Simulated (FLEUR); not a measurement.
# LiVS2: energy against a fixed spin moment

Aim: the energy of LiVS2 as a function of its total spin moment.

Main program and level: FLEUR MaX-R8.1; PBE; all-electron FLAPW, Dirac cores, scalar-relativistic bands.

**1. Set-up**

It takes space group P-3m1 (No. 164, trigonal). The conventional cell has a = 3.380 Å, b = 3.380 Å, c = 6.138 Å, α = 90.00°, β = 90.00°, γ = 120.00°. Li has 6 S at 2.54 Å nearest. Nearest to V lie 6 S at 2.43 Å. Nearest to S lie 3 V at 2.43 Å and 3 Li at 2.54 Å. Farther neighbours and most contacts between anions are not listed.

**2. Unconstrained state**

The free run tells which range of moments is worth scanning.

inpgen writes inp.xml from crystal.txt; cutoffs, mixing, functional, smearing and local orbitals are then set in the file. The k list default-1 (kpts.xml, not shown) is a Γ-centred 8×8×4 mesh; where the ranks do not divide the number of points, some are split in two of half the weight.

The input, inp.xml:

```
<?xml version="1.0" encoding="UTF-8" standalone="no"?>
<fleurInput fleurInputVersion="0.39">
   <comment>
      LiVS2
   </comment>
   <calculationSetup>
      <cutoffs Kmax="4.24" Gmax="12.7" GmaxXC="12.7" numbands="0"/>
      <scfLoop itmax="130" minDistance="0.00002" maxIterBroyd="15" imix="Anderson" alpha="0.05" precondParam="0.0" spinf="2.0" sdNocoIR="T"/>
      <coreElectrons ctail="T" frcor="F" kcrel="0" coretail_lmax="0"/>
      <xcFunctional name="pbe" relativisticCorrections="F"/>
      <magnetism jspins="2"/>
      <soc l_soc="F" theta="0.0" phi="0.0" spav="F"/>
      <expertModes spex="0" secvar="F"/>
      <geometryOptimization l_f="F" forcealpha="1.0" forcemix="BFGS" epsdisp="0.00001" epsforce="0.00001"/>
      <ldaU l_linMix="F" mixParam="0.05" spinf="1.0"/>
   </calculationSetup>
   <cell>
      <bzIntegration valenceElectrons="26.0" mode="hist" fermiSmearingEnergy="0.00110248">
         <kPointListSelection listName="default-1"/>
         <xi:include xmlns:xi="http://www.w3.org/2001/XInclude" href="kpts.xml"> </xi:include>
      </bzIntegration>
      <xi:include xmlns:xi="http://www.w3.org/2001/XInclude" href="sym.xml"> </xi:include>
      <bulkLattice scale="1.0">
         <bravaisMatrix>
            <row-1>    6.3878412189664822     0.0000000000000000     0.0000000000000000</row-1>
            <row-2>   -3.1939206094926900     5.5320327709778985     0.0000000000000000</row-2>
            <row-3>    0.0000000000000000     0.0000000000000000    11.5993279254072590</row-3>
         </bravaisMatrix>
      </bulkLattice>
   </cell>
   <atomSpecies>
      <species name="Lithium (Li)" element="Li" atomicNumber="3">
         <mtSphere radius="2.8" gridPoints="925" logIncrement="0.011"/>
         <atomicCutoffs lmax="10" lnonsphr="8"/>
         <electronConfig flipSpins="F">
            <coreConfig>(1s1/2)</coreConfig>
            <valenceConfig>(2s1/2)</valenceConfig>
            <stateOccupation state="(2s1/2)" spinUp="0.500000" spinDown="0.500000"/>
         </electronConfig>
         <energyParameters s="2" p="2" d="3" f="4"/>
      </species>
      <species name="Vanadium (2.002" element="V" atomicNumber="23">
         <mtSphere radius="2.71" gridPoints="895" logIncrement="0.014"/>
         <atomicCutoffs lmax="10" lnonsphr="8"/>
         <electronConfig flipSpins="F">
            <coreConfig>(1s1/2) (2s1/2) (2p1/2) (2p3/2)</coreConfig>
            <valenceConfig>(3s1/2) (3p1/2) (3p3/2) (4s1/2) (3d3/2) (3d5/2)</valenceConfig>
            <stateOccupation state="(3d3/2)" spinUp="0.701" spinDown="0.499"/>
            <stateOccupation state="(3d5/2)" spinUp="1.8" spinDown="0.0"/>
         </electronConfig>
         <energyParameters s="4" p="4" d="3" f="4"/>
         <lo type="SCLO" l="0" n="3" eDeriv="0"/>
         <lo type="SCLO" l="1" n="3" eDeriv="0"/>
      </species>
      <species name="Sulfur (S)" element="S" atomicNumber="16">
         <mtSphere radius="1.77" gridPoints="585" logIncrement="0.02"/>
         <atomicCutoffs lmax="6" lnonsphr="4"/>
         <electronConfig flipSpins="F">
            <coreConfig>(1s1/2) (2s1/2) (2p1/2) (2p3/2)</coreConfig>
            <valenceConfig>(3s1/2) (3p1/2) (3p3/2)</valenceConfig>
            <stateOccupation state="(3p1/2)" spinUp="0.666667" spinDown="0.666667"/>
            <stateOccupation state="(3p3/2)" spinUp="1.333333" spinDown="1.333333"/>
         </electronConfig>
         <energyParameters s="3" p="3" d="3" f="4"/>
      </species>
   </atomSpecies>
   <atomGroups>
      <atomGroup species="Lithium (Li)">
         <relPos label="                   1">.0000000000 .0000000000 1.000/2.000</relPos>
         <force calculate="T" relaxXYZ="TTT"/>
      </atomGroup>
      <atomGroup species="Vanadium (2.002">
         <relPos label="                   2">.0000000000 .0000000000 .0000000000</relPos>
         <force calculate="T" relaxXYZ="TTT"/>
      </atomGroup>
      <atomGroup species="Sulfur (S)">
         <relPos label="                   3">1.000/3.000 -1.000/3.000 .2350000000</relPos>
         <relPos label="                   4">-1.000/3.000 1.000/3.000 -.2350000000</relPos>
         <force calculate="T" relaxXYZ="TTT"/>
      </atomGroup>
   </atomGroups>
   <output dos="F" band="F" slice="F">
      <bandDOS minEnergy="-.5*Htr" maxEnergy="0.5*Htr" sigma="0.015" storeEVData="T"/>
      <plotting iplot="0" polar="F">
         <plot TwoD="T" vec1="  1.0  0.0  0.0" vec2="  0.0  1.0  0.0" vec3="  0.0  0.0  1.0" zero="  0.0  0.0  0.0" file="plot"/>
      </plotting>
      <moessbauerParams electricFieldGradient="F" isomerShift="F" coreHyperfine="F" valenceHyperfine="F"/>
   </output>
</fleurInput>
```

The input, crystal.txt:

```
LiVS2
&input film=F cartesian=F /
3.38029999999  0.00000000000  0.00000000000
-1.69015000000  2.92742567241  0.00000000000
0.00000000000  0.00000000000  6.13810000000
1.8897261246
1.0 1.0 1.0

4
3 0.00000000000  0.00000000000  0.50000000000
23 0.00000000000  0.00000000000  0.00000000000 : 2.002
16 0.33333333333  0.66666666667  0.23500000000
16 0.66666666667  0.33333333333  0.76500000000

&kpt div1=8 div2=8 div3=4 gamma=T /
```

Launch:

```console
OMP_NUM_THREADS=1 inpgen -f crystal.txt > inpgen.log  # inp.xml is then edited as shown
OMP_NUM_THREADS=1 mpirun -n 4 fleur_MPI > fleur.log
```

The log of the run:

```text
Welcome to FLEUR        (www.flapw.de)
      MaX-Release 8.1          (www.max-centre.eu)

 ========== k-point set info ==========
 Selected k-point list: default-1
 k-point list type: mesh
 0 x 0 x 0
 Number of k points: 36

 ------------Calculation Setup---------------------------
 Number of MPI-tasks      :            4
 Number of PE/node        :            4
 Number of OMP-threads    :            1
 k-points in parallel     :            4
 pe's per k-point         :            1
 No of k-point loops      :            9
 Eigenvalue solver        :       lapack
 Number of basis functions:          592
 Approximate size of matrices (H+S) per k-point:         0.005 GB
 --------------------------------------------------------
Nuclear radius smaller than smallest radial mesh point for atom type 1 -- skipping its core isomer shift
 Iteration:     1   Distance:      10.68867739 me/bohr^3
Nuclear radius smaller than smallest radial mesh point for atom type 1 -- skipping its core isomer shift
 Iteration:     2   Distance:       9.29014904 me/bohr^3
Nuclear radius smaller than smallest radial mesh point for atom type 1 -- skipping its core isomer shift
 Iteration:     3   Distance:       5.78998026 me/bohr^3
Nuclear radius smaller than smallest radial mesh point for atom type 1 -- skipping its core isomer shift
 Iteration:     4   Distance:       3.89381279 me/bohr^3
Nuclear radius smaller than smallest radial mesh point for atom type 1 -- skipping its core isomer shift
 Iteration:     5   Distance:       2.60000279 me/bohr^3
Nuclear radius smaller than smallest radial mesh point for atom type 1 -- skipping its core isomer shift
 Iteration:     6   Distance:       0.96433082 me/bohr^3
Nuclear radius smaller than smallest radial mesh point for atom type 1 -- skipping its core isomer shift
 Iteration:     7   Distance:       0.83545805 me/bohr^3
Nuclear radius smaller than smallest radial mesh point for atom type 1 -- skipping its core isomer shift
 Iteration:     8   Distance:       0.61670591 me/bohr^3
Nuclear radius smaller than smallest radial mesh point for atom type 1 -- skipping its core isomer shift
 Iteration:     9   Distance:       0.51976819 me/bohr^3
Nuclear radius smaller than smallest radial mesh point for atom type 1 -- skipping its core isomer shift
 Iteration:    10   Distance:       0.16143606 me/bohr^3
Nuclear radius smaller than smallest radial mesh point for atom type 1 -- skipping its core isomer shift
 Iteration:    11   Distance:       0.19738372 me/bohr^3
Nuclear radius smaller than smallest radial mesh point for atom type 1 -- skipping its core isomer shift
 Iteration:    12   Distance:       0.06982659 me/bohr^3
Nuclear radius smaller than smallest radial mesh point for atom type 1 -- skipping its core isomer shift
 Iteration:    13   Distance:       0.03596937 me/bohr^3
Nuclear radius smaller than smallest radial mesh point for atom type 1 -- skipping its core isomer shift
 Iteration:    14   Distance:       0.01205518 me/bohr^3
Nuclear radius smaller than smallest radial mesh point for atom type 1 -- skipping its core isomer shift
 Iteration:    15   Distance:       0.00792798 me/bohr^3
Nuclear radius smaller than smallest radial mesh point for atom type 1 -- skipping its core isomer shift
 Iteration:    16   Distance:       0.00709501 me/bohr^3
Nuclear radius smaller than smallest radial mesh point for atom type 1 -- skipping its core isomer shift
 Iteration:    17   Distance:       0.00426300 me/bohr^3
Nuclear radius smaller than smallest radial mesh point for atom type 1 -- skipping its core isomer shift
 Iteration:    18   Distance:       0.00272289 me/bohr^3
Nuclear radius smaller than smallest radial mesh point for atom type 1 -- skipping its core isomer shift
 Iteration:    19   Distance:       0.00078061 me/bohr^3
Nuclear radius smaller than smallest radial mesh point for atom type 1 -- skipping its core isomer shift
 Iteration:    20   Distance:       0.00043984 me/bohr^3
Nuclear radius smaller than smallest radial mesh point for atom type 1 -- skipping its core isomer shift
 Iteration:    21   Distance:       0.00047287 me/bohr^3
Nuclear radius smaller than smallest radial mesh point for atom type 1 -- skipping its core isomer shift
 Iteration:    22   Distance:       0.00021087 me/bohr^3
Nuclear radius smaller than smallest radial mesh point for atom type 1 -- skipping its core isomer shift
 Iteration:    23   Distance:       0.00005123 me/bohr^3
Nuclear radius smaller than smallest radial mesh point for atom type 1 -- skipping its core isomer shift
 Iteration:    24   Distance:       0.00003941 me/bohr^3
Nuclear radius smaller than smallest radial mesh point for atom type 1 -- skipping its core isomer shift
 Iteration:    25   Distance:       0.00001279 me/bohr^3

 ********************************************************************
 Run finished successfully
 Stop message:
   all done
 ********************************************************************

--- out.xml (last complete iteration) ---
<iteration numberForCurrentRun="   25" overallNumber="   25">
         [... left out ...]
         <bandgap value="0.0019089282" units="eV"/>
         <sumValenceSingleParticleEnergies value="-9.5769015441" units="Htr"/>
         <FermiEnergy value="0.2815513248" units="Htr"/>
         <valenceDensity>
            <mtCharges spin="1">
               <mtCharge atomType="1" total="0.6224860" s="0.1439283" p="0.2968054" d="0.1271832" f="0.0387800"/>
               <mtCharge atomType="2" total="7.1204725" s="1.2049210" p="3.3033968" d="2.5319030" f="0.0621270"/>
               <mtCharge atomType="3" total="1.5603848" s="0.5632767" p="0.9797742" d="0.0162462" f="0.0009518"/>
            </mtCharges>
            <mtCharges spin="2">
               <mtCharge atomType="1" total="0.6009807" s="0.1424168" p="0.2877023" d="0.1191348" f="0.0366071"/>
               <mtCharge atomType="2" total="5.4192114" s="1.1844916" p="3.2825754" d="0.8754795" f="0.0572333"/>
               <mtCharge atomType="3" total="1.5679234" s="0.5638025" p="0.9948535" d="0.0088139" f="0.0003917"/>
            </mtCharges>
            <spinDependentCharge spin="1" total="13.9064266" interstitial="3.0426984" mtSpheres="10.8637281"/>
            <spinDependentCharge spin="2" total="12.0935734" interstitial="2.9375346" mtSpheres="9.1560388"/>
            <totalCharge value="26.0000000000"/>
         </valenceDensity>
         [... left out ...]
         <allElectronCharges>
            <spinDependentCharge spin="1" total="29.9064266" interstitial="3.0441169" mtSpheres="26.8623096"/>
            <spinDependentCharge spin="2" total="28.0935734" interstitial="2.9389528" mtSpheres="25.1546206"/>
            <totalCharge value="57.9999999624"/>
         </allElectronCharges>
         <magneticMomentsInMTSpheres units="muBohr">
            <globalMagMoment atomType="1" vec="0.00000   0.00000   0.02150"/>
            <localMagMoment atomType="1" vec="0.00000   0.00000   0.02150"/>
            <globalMagMoment atomType="2" vec="0.00000   0.00000   1.70126"/>
            <localMagMoment atomType="2" vec="0.00000   0.00000   1.70126"/>
            <globalMagMoment atomType="3" vec="0.00000   0.00000  -0.00754"/>
            <localMagMoment atomType="3" vec="0.00000   0.00000  -0.00754"/>
         </magneticMomentsInMTSpheres>
         <moessbauerParams unitsHFF="kG" unitsIS="e/bohr^3" unitsEFG="Htr/bohr^2">
         </moessbauerParams>
         <totalEnergy value="    -1755.3970237152" units="Htr">
            <sumOfEigenvalues value="    -1000.7398477547">
               <coreElectrons value="-991.1629462106"/>
               <valenceElectrons value="-9.5769015441"/>
            </sumOfEigenvalues>
            <densityCoulombPotentialIntegral value="-2641.8348828731"/>
            <densityEffectivePotentialIntegral value="-2769.5648913084"/>
            <chargeDenXCDenIntegral value="-98.7014790650"/>
            <FockExchangeEnergyValence value="0.0000000000"/>
            <FockExchangeEnergyCore value="0.0000000000"/>
            <atomTypeDependentContributions atomType="1">
               <electronNucleiInteractionDifferentMTs value="8.9004745960"/>
               <MadelungTerm value="-0.3797582926"/>
            </atomTypeDependentContributions>
            <atomTypeDependentContributions atomType="2">
               <electronNucleiInteractionDifferentMTs value="1130.6799878546"/>
               <MadelungTerm value="-4.9414941712"/>
            </atomTypeDependentContributions>
            <atomTypeDependentContributions atomType="3">
               <electronNucleiInteractionDifferentMTs value="933.6731075061"/>
               <MadelungTerm value="-26.0283243469"/>
            </atomTypeDependentContributions>
            <tkbTimesEntropy value="0.0005070679"/>
            <freeEnergy value="-1755.3975307832"/>
            <extrapolationTo0K value="-1755.3972772492"/>
         </totalEnergy>
         <densityConvergence units="me/bohr^3">
            <chargeDensity spin="1" distance="0.0000078611"/>
            <chargeDensity spin="2" distance="0.0000094377"/>
            <overallChargeDensity distance="0.0000127912"/>
            <spinDensity distance="0.0000117524"/>
         </densityConvergence>
      </iteration>
```

The job ended after 33 s (4 MPI ranks of AMD EPYC 9R45, shared host; peak memory 0.35 GiB; 2.2 min of CPU time).

Spin moment in the muffin-tin sphere by atom:

```tsv
atom	spin moment in the muffin-tin sphere (μB)
Li1	0.02
V2	1.70
S3	-0.01
S4	-0.01
```

This step gave:

* free energy: -47766.8002 eV
* program's band gap on this mesh (in a metal only a level spacing): 0.001909 eV
* magnetization: 1.813 μB
* final state: ferromagnetic

After 25 cycles the largest moment stands at 1.70 μB.

**3. No spin polarisation**

inp.xml, as its differences from that of step 2:

```diff
@@ -10,3 +10,3 @@
       <xcFunctional name="pbe" relativisticCorrections="F"/>
-      <magnetism jspins="2"/>
+      <magnetism jspins="1"/>
       <soc l_soc="F" theta="0.0" phi="0.0" spav="F"/>
@@ -41,3 +41,3 @@
       </species>
-      <species name="Vanadium (2.002" element="V" atomicNumber="23">
+      <species name="Vanadium (V)" element="V" atomicNumber="23">
          <mtSphere radius="2.71" gridPoints="895" logIncrement="0.014"/>
@@ -47,4 +47,4 @@
             <valenceConfig>(3s1/2) (3p1/2) (3p3/2) (4s1/2) (3d3/2) (3d5/2)</valenceConfig>
-            <stateOccupation state="(3d3/2)" spinUp="0.701" spinDown="0.499"/>
-            <stateOccupation state="(3d5/2)" spinUp="1.8" spinDown="0.0"/>
+            <stateOccupation state="(3d3/2)" spinUp="0.600000" spinDown="0.600000"/>
+            <stateOccupation state="(3d5/2)" spinUp="0.900000" spinDown="0.900000"/>
          </electronConfig>
@@ -71,3 +71,3 @@
       </atomGroup>
-      <atomGroup species="Vanadium (2.002">
+      <atomGroup species="Vanadium (V)">
          <relPos label="                   2">.0000000000 .0000000000 .0000000000</relPos>
```

crystal.txt, as its differences from that of step 2:

```diff
@@ -10,3 +10,3 @@
 3 0.00000000000  0.00000000000  0.50000000000
-23 0.00000000000  0.00000000000  0.00000000000 : 2.002
+23 0.00000000000  0.00000000000  0.00000000000
 16 0.33333333333  0.66666666667  0.23500000000
```

The log of the run:

```text
[banner, memory and clock lines left out]
Welcome to FLEUR        (www.flapw.de)
      MaX-Release 8.1          (www.max-centre.eu)

 ========== k-point set info ==========
 Selected k-point list: default-1
 k-point list type: mesh
 0 x 0 x 0
 Number of k points: 36

 [... set-up left out ...]
 Iteration:     1   Distance:      10.73285267 me/bohr^3
Nuclear radius smaller than smallest radial mesh point for atom type 1 -- skipping its core isomer shift
 Iteration:     2   Distance:       9.33576703 me/bohr^3
Nuclear radius smaller than smallest radial mesh point for atom type 1 -- skipping its core isomer shift
 Iteration:     3   Distance:       5.79224638 me/bohr^3
Nuclear radius smaller than smallest radial mesh point for atom type 1 -- skipping its core isomer shift
 Iteration:     4   Distance:       6.40159181 me/bohr^3
Nuclear radius smaller than smallest radial mesh point for atom type 1 -- skipping its core isomer shift
 Iteration:     5   Distance:       2.77124528 me/bohr^3
Nuclear radius smaller than smallest radial mesh point for atom type 1 -- skipping its core isomer shift
 Iteration:     6   Distance:       6.13352504 me/bohr^3
Nuclear radius smaller than smallest radial mesh point for atom type 1 -- skipping its core isomer shift
 Iteration:     7   Distance:       1.52098261 me/bohr^3
Nuclear radius smaller than smallest radial mesh point for atom type 1 -- skipping its core isomer shift
 Iteration:     8   Distance:       0.52130429 me/bohr^3
Nuclear radius smaller than smallest radial mesh point for atom type 1 -- skipping its core isomer shift
[... lines left out ...]
Nuclear radius smaller than smallest radial mesh point for atom type 1 -- skipping its core isomer shift
 Iteration:    17   Distance:       0.00092904 me/bohr^3
Nuclear radius smaller than smallest radial mesh point for atom type 1 -- skipping its core isomer shift
 Iteration:    18   Distance:       0.00035329 me/bohr^3
Nuclear radius smaller than smallest radial mesh point for atom type 1 -- skipping its core isomer shift
 Iteration:    19   Distance:       0.00012074 me/bohr^3
Nuclear radius smaller than smallest radial mesh point for atom type 1 -- skipping its core isomer shift
 Iteration:    20   Distance:       0.00007180 me/bohr^3
Nuclear radius smaller than smallest radial mesh point for atom type 1 -- skipping its core isomer shift
 Iteration:    21   Distance:       0.00003641 me/bohr^3
Nuclear radius smaller than smallest radial mesh point for atom type 1 -- skipping its core isomer shift
 Iteration:    22   Distance:       0.00000357 me/bohr^3

 ********************************************************************
 Run finished successfully
 Stop message:
   all done
 ********************************************************************

--- out.xml (last complete iteration) ---
<iteration numberForCurrentRun="   22" overallNumber="   22">
         [... left out ...]
         <bandgap value="0.0424631246" units="eV"/>
         <sumValenceSingleParticleEnergies value="-9.6597638354" units="Htr"/>
         <FermiEnergy value="0.2868788855" units="Htr"/>
         [... left out ...]
         <totalEnergy value="    -1755.3961700464" units="Htr">
            <sumOfEigenvalues value="    -1001.0787245673">
               <coreElectrons value="-991.4189607319"/>
               <valenceElectrons value="-9.6597638354"/>
            </sumOfEigenvalues>
         [... left out ...]
            <freeEnergy value="-1755.3965191003"/>
            <extrapolationTo0K value="-1755.3963445734"/>
         </totalEnergy>
         <densityConvergence units="me/bohr^3">
            <chargeDensity spin="1" distance="0.0000035740"/>
         </densityConvergence>
      </iteration>
```

Wall time 17 s (4 MPI ranks); peak memory 0.28 GiB.

Read from the output:

```
free energy                                                       : -47766.7727 eV
program's band gap on this mesh (in a metal only a level spacing) : 0.04246 eV
final state                                                       : non-magnetic (no spin polarisation)
```

Its energy lies +27.5 meV a cell from the free run's.

(Part 1 of 2 ends here.)

[Logs and program files are shortened in this print: banners, set-up blocks, solver, clock and traceback lines can be left out without a mark of their own.]

[Logs are printed without paths, hosts, clocks, repeated set-up lines and the standing remarks that a program may print on its own settings, such as how far it seeks lower states.]

[Hosts, paths, dates, database ids (printed as entryN), source tags and the programs' standing remarks are cut or masked in the printed files.]

[Where a cell is said to come from a database of computed structures, the database is the Materials Project.]
